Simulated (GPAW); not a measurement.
# ZrSe2 (P-3m1): changed settings of a GW run in GPAW

A base run on ZrSe2 (P-3m1), then changed inputs.

Program: GPAW 26.7.0. Level of theory: LDA and many-body steps on it, plane waves. Results are calculated unless marked as measured.

The database entry behind the starting cell differs from later determinations by our own check (c about 0.8 % long), so it need not match the best structure at ambient conditions.

## Step 1: Set-up

It takes space group P-3m1 (No. 164, trigonal). The conventional cell has a = 3.798 Å, b = 3.798 Å, c = 6.192 Å, α = 90.00°, β = 90.00°, γ = 120.00°. Nearest to Zr lie 6 Se at 2.68 Å. Se has 3 Zr at 2.68 Å nearest. Farther neighbours and most contacts between anions are not listed.

As a file:

```xyz
3
Lattice="3.7980 0.0000 0.0000 -1.8990 3.2892 0.0000 0.0000 0.0000 6.1920" Properties=species:S:1:pos:R:3 pbc="T T T"
Zr    0.0000    0.0000    0.0000
Se    0.0000    2.1928    1.5480
Se    1.8990    1.0964    4.6440
```

The cell and positions come from the Crystallography Open Database and are kept as given unless a step says otherwise.

## Step 2: Base

This step: GPAW 26.7.0; G0W0 on LDA, plane waves, PAW.

Now the one-shot GW correction: screening in the RPA, then the self-energy of the levels asked for.

run.py

```python
import json
import numpy as np
from gpaw.mpi import world
from gpaw.response.g0w0 import G0W0

gw = G0W0('full.gpw',
    filename='gw',
    kpts=[0, 3],
    bands=(10, 14),
    ecut=100,
    nbands=175,
    integrate_gamma='WS',
    mpa={'npoles': 4, 'wrange': [0, 40], 'varpi': 20.0, 'eta0': 0.01, 'eta_rest': 1.0, 'alpha': 1})
gw.calculate()
res = {mode: {k: v for k, v in r.items() if k != 'sigma_eskwn'}
       for mode, r in gw.all_results.items()}

if world.rank == 0:
    with open('result.json', 'w') as f:
        json.dump(res, f, default=lambda x: x.tolist())
```

On the command line:

```console
$ mpirun -n 4 gpaw python run.py
```

Numbers of over 12 decimals in the logs are rounded to 6 here.

What it wrote:

```text
Using integrator: PointIntegrator
FrequencyGridDescriptor(from 0.000+0.010j to 40.000+20.000j eV, 8 points)
Nonperiodic BCs:  [False False False]
Using integrator: PointIntegrator
FrequencyGridDescriptor(from 0.000+0.010j to 40.000+20.000j eV, 8 points)
Nonperiodic BCs:  [False False False]
  ___  _ _ _
 |   || | | |
 | | || | | |
 |__ ||_____|
 |___|

BZ k-points: Symmetries present (total): 12

  [... matrices ...]
18 k-points: 3 x 3 x 2 Monkhorst-Pack grid + [0.000000,0.000000,1/4]
6 k-points in the irreducible part of the Brillouin zone
       k-points in crystal coordinates                weights
   0:     0.00000000    0.00000000    0.00000000          1/18
   1:     0.00000000    0.00000000    0.50000000          1/18
   2:     0.33333333    0.00000000    0.00000000          6/18
   3:     0.33333333    0.00000000    0.50000000          6/18
   4:     0.33333333    0.33333333    0.00000000          2/18
   5:     0.33333333    0.33333333    0.50000000          2/18

Distributing spins, k-points and bands (1 x 2 x 4) over 4 processes
Number of blocks: 1

Quasi particle states:
k-points (IBZ indices): [0, 3]
Band range: (10, 14)
  [... matrices ...]
Computational parameters:
Plane wave cut-off: 100 eV
Number of bands: 175
Coulomb cutoff: None
Broadening: 0.1 eV

fxc modes: GW
Kernel: RPA
Using multipole approximation:
  Number of poles: 4
  Energy range: Re(E[-1]) = 1.470 Hartree
  Imaginary range: Im(E[-1]) = 0.735 Hartree
  Imaginary shift: Im(E[1]) = 0.037 Hartree
  Imaginary Origin shift: Im(E[0])= 0.000 Hartree
Summing all q:

Calculating screened Coulomb potential
No Coulomb truncation
FrequencyGridDescriptor(from 0.000+0.010j to 40.000+20.000j eV, 8 points)
Removing empty qpoint cache files...

Calculating chi0 body with:
    Ground state adapter containing:
    Number of spins: 1
    Number of kpoints: 18
    Number of irreducible kpoints: 6
    Number of completely occupied states: 12
    Number of partially occupied states: 12
    Occupied states memory: 2.34375 M / cpu

    Linear response parametrization:
    q_c: [0.0, 0.0, 0.0]
    Number of frequency points: 8
    Planewave cutoff: 100.0
    Number of bands: 175
    Number of planewaves: 161
    Broadening (eta): 1e-06
    comm.size: 4
    kncomm.size: 4
    blockcomm.size: 1

    Memory estimate of potentially large arrays:
        chi0_wGG: 3.164185 M / cpu
Integrating chi0 body.

Symmetries of q_c:
    Direct symmetries (Uq -> q): 12
    Indirect symmetries (TUq -> q): 0
In total 12 allowed symmetries.

  [... matrices ...]
6 groups of equivalent kpoints. 66.666667% reduction.

Integral kind: response function
Integrating chi0 head and wings.

Symmetries of q_c:
    Direct symmetries (Uq -> q): 12
    Indirect symmetries (TUq -> q): 0
In total 12 allowed symmetries.

  [... matrices ...]
6 groups of equivalent kpoints. 66.666667% reduction.

Integral kind: response function wings

Calculating chi0 body with:
    Ground state adapter containing:
    Number of spins: 1
    Number of kpoints: 18
    Number of irreducible kpoints: 6
    Number of completely occupied states: 12
    Number of partially occupied states: 12
    Occupied states memory: 2.34375 M / cpu

[... the further q-points ...]

Results:
f:      Occupation numbers
eps:     KS-eigenvalues [eV]
vxc:     KS vxc [eV]
exx:     Exact exchange [eV]
sigma:   Self-energies [eV]
dsigma:  Self-energy derivatives
Z:       Renormalization factors
qp:      QP-energies [eV]

k-point 0 (0): (0.000, 0.000, 0.000)                GW
band       f     eps     vxc     exx   sigma  dsigma       Z      qp
                                                                   GW
  10   1.000   5.303 -16.066 -17.973   1.731  -0.320   0.757   5.169
  11   1.000   5.353 -15.796 -17.411   1.533  -0.323   0.756   5.291
  12   0.000   6.321 -16.225 -10.151  -4.715  -0.356   0.737   7.323
  13   0.000   6.321 -16.225 -10.151  -4.715  -0.356   0.737   7.323

k-point 1 (3): (0.333, 0.000, 0.500)                GW
band       f     eps     vxc     exx   sigma  dsigma       Z      qp
                                                                   GW
  10   1.000   4.212 -15.389 -17.422   1.841  -0.335   0.749   4.068
  11   1.000   4.257 -15.020 -17.127   1.920  -0.339   0.747   4.118
  12   0.000   5.872 -14.970  -9.698  -4.192  -0.336   0.749   6.681
  13   0.000   7.675 -17.497 -10.941  -5.157  -0.394   0.717   8.678
```

It took 27 s on 4 MPI ranks of Intel Xeon 6975P-C (Granite Rapids), shared host; peak memory 1.4 GiB; 1.8 min of CPU time.

Numbers from this step:

| Property | Result |
| --- | --- |
| G0W0 gap on the points computed | 1.390 eV |
| least direct G0W0 gap on the computed points | 2.032 eV |
| Z at the valence top | 0.7558 |
| Z at the conduction bottom | 0.7487 |
| starting gap on the mesh | 0.5194 eV |
| k of the valence top | 0, 0, 0 |
| k of the conduction bottom | 0.3333, 0, 0.5 |

The gap on the mesh goes from 0.52 eV to 1.39 eV, a correction of +0.87 eV.

## Step 3: Number of poles

Edit run.py of step 2 so:

```diff
@@ -12,3 +12,3 @@
     integrate_gamma='WS',
-    mpa={'npoles': 4, 'wrange': [0, 40], 'varpi': 20.0, 'eta0': 0.01, 'eta_rest': 1.0, 'alpha': 1})
+    mpa={'npoles': 8, 'wrange': [0, 60], 'varpi': 20.0, 'eta0': 0.01, 'eta_rest': 1.0, 'alpha': 1})
 gw.calculate()
```

On the command line:

```console
$ mpirun -n 4 gpaw python run.py
```

What it wrote:

```text
Using integrator: PointIntegrator
FrequencyGridDescriptor(from 0.000+0.010j to 60.000+20.000j eV, 16 points)
Nonperiodic BCs:  [False False False]
Using integrator: PointIntegrator
FrequencyGridDescriptor(from 0.000+0.010j to 60.000+20.000j eV, 16 points)
Nonperiodic BCs:  [False False False]
  ___  _ _ _
 |   || | | |
 | | || | | |
 |__ ||_____|
 |___|

BZ k-points: Symmetries present (total): 12

  [... matrices ...]
18 k-points: 3 x 3 x 2 Monkhorst-Pack grid + [0.000000,0.000000,1/4]
6 k-points in the irreducible part of the Brillouin zone
       k-points in crystal coordinates                weights
   0:     0.00000000    0.00000000    0.00000000          1/18
   1:     0.00000000    0.00000000    0.50000000          1/18
   2:     0.33333333    0.00000000    0.00000000          6/18
   3:     0.33333333    0.00000000    0.50000000          6/18
   4:     0.33333333    0.33333333    0.00000000          2/18
   5:     0.33333333    0.33333333    0.50000000          2/18

Distributing spins, k-points and bands (1 x 2 x 4) over 4 processes
Number of blocks: 1

Quasi particle states:
k-points (IBZ indices): [0, 3]
Band range: (10, 14)
  [... matrices ...]
Computational parameters:
Plane wave cut-off: 100 eV
Number of bands: 175
Coulomb cutoff: None
Broadening: 0.1 eV

fxc modes: GW
Kernel: RPA
Using multipole approximation:
  Number of poles: 8
  Energy range: Re(E[-1]) = 2.205 Hartree
  Imaginary range: Im(E[-1]) = 0.735 Hartree
  Imaginary shift: Im(E[1]) = 0.037 Hartree
  Imaginary Origin shift: Im(E[0])= 0.000 Hartree
Summing all q:

Calculating screened Coulomb potential
No Coulomb truncation
FrequencyGridDescriptor(from 0.000+0.010j to 60.000+20.000j eV, 16 points)
Removing empty qpoint cache files...

Calculating chi0 body with:
[...]
q_c: [0.0, 0.0, 0.0]
    Number of frequency points: 16
    Planewave cutoff: 100.0
    Number of bands: 175
    Number of planewaves: 161
    Broadening (eta): 1e-06
    comm.size: 4
    kncomm.size: 4
    blockcomm.size: 1

    Memory estimate of potentially large arrays:
        chi0_wGG: 6.328369140625 M / cpu
Integrating chi0 body.

Symmetries of q_c:
    Direct symmetries (Uq -> q): 12
    Indirect symmetries (TUq -> q): 0
In total 12 allowed symmetries.

  [... matrices ...]
6 groups of equivalent kpoints. 66.666667% reduction.

Integral kind: response function
Integrating chi0 head and wings.

Symmetries of q_c:
    Direct symmetries (Uq -> q): 12
    Indirect symmetries (TUq -> q): 0
In total 12 allowed symmetries.

  [... matrices ...]
6 groups of equivalent kpoints. 66.666667% reduction.

Integral kind: response function wings

Calculating chi0 body with:
    Ground state adapter containing:
    Number of spins: 1
    Number of kpoints: 18
    Number of irreducible kpoints: 6
    Number of completely occupied states: 12
    Number of partially occupied states: 12
    Occupied states memory: 2.34375 M / cpu

[... the further q-points ...]

Results:
f:      Occupation numbers
eps:     KS-eigenvalues [eV]
vxc:     KS vxc [eV]
exx:     Exact exchange [eV]
sigma:   Self-energies [eV]
dsigma:  Self-energy derivatives
Z:       Renormalization factors
qp:      QP-energies [eV]

k-point 0 (0): (0.000, 0.000, 0.000)                GW
band       f     eps     vxc     exx   sigma  dsigma       Z      qp
                                                                   GW
  10   1.000   5.303 -16.066 -17.973   1.721  -0.345   0.743   5.164
  11   1.000   5.353 -15.796 -17.411   1.518  -0.347   0.742   5.281
  12   0.000   6.321 -16.225 -10.151  -4.722  -0.373   0.728   7.305
[...]
k-point 1 (3): (0.333, 0.000, 0.500)                GW
band       f     eps     vxc     exx   sigma  dsigma       Z      qp
                                                                   GW
[...]
12   0.000   5.872 -14.970  -9.698  -4.209  -0.355   0.738   6.657
  13   0.000   7.675 -17.497 -10.941  -5.155  -0.414   0.707   8.666
```

Run time: 52 s. Hardware: 4 MPI ranks; peak memory 1.6 GiB; 3.5 min of CPU time.

Numbers from this step:

| Property | Result |
| --- | --- |
| G0W0 gap on the points computed | 1.376 eV |
| least direct G0W0 gap on the computed points | 2.024 eV |
| Z at the valence top | 0.7424 |
| Z at the conduction bottom | 0.7381 |
| starting gap on the mesh | 0.5194 eV |
| k of the valence top | 0, 0, 0 |
| k of the conduction bottom | 0.3333, 0, 0.5 |

Against G0W0 in GPAW (3×3×2 mesh, 175 bands, screening to 100 eV, multipole), the gap moves by −0.014 eV.

## Step 4: Side by side

Times are wall times on 4 MPI ranks of Intel Xeon 6975P-C (Granite Rapids), shared host, good to a factor of about two.

```csv
run,mesh,bands,screening cutoff (eV),DFT gap (eV),gap on the mesh (eV),direct (eV),time
base,3×3×2,175,100,0.519,1.390,2.032,27 s
number of poles,3×3×2,175,100,0.519,1.376,2.024,52 s
```

## Step 5: Summary of results

| Item | Value |
| --- | --- |
| base | 1.390 eV |
| number of poles | 1.376 eV |
| known limits | not at the basis limit; no spin-orbit coupling; coarse k mesh |

What this shows: Number of poles: −0.014 eV against base. Bands and cutoff are finite, so the gap is not at the basis limit. The miss can reach some tenths of an eV and take either sign; the mesh is an error of its own. These stock PAW sets were not made for GW; the filled d or f shell of Se lies in the frozen core, which bears on start and correction. In the G0W0 runs levels were corrected at 2 k points alone, so a gap called «on the mesh» is the least over those, and an edge elsewhere would be missed. The 3×3×2 mesh is coarse for this cell, which bears on the long-range parts of exchange and screening. The many-body steps are scalar-relativistic: spin-orbit coupling is not in them.

[Paths, hosts, dates, memory and timing lines, banners, echoed tables and standing remarks are left out of the program output.]

[Logs are printed without paths, hosts, clocks, repeated set-up lines and the standing remarks that a program may print on its own settings, such as how far it seeks lower states.]

[Runs of the session that timed out or met a known fault of the program may be left out.]

[Hosts, paths, dates, database ids (printed as entryN), source tags and the programs' standing remarks are cut or masked in the printed files.]
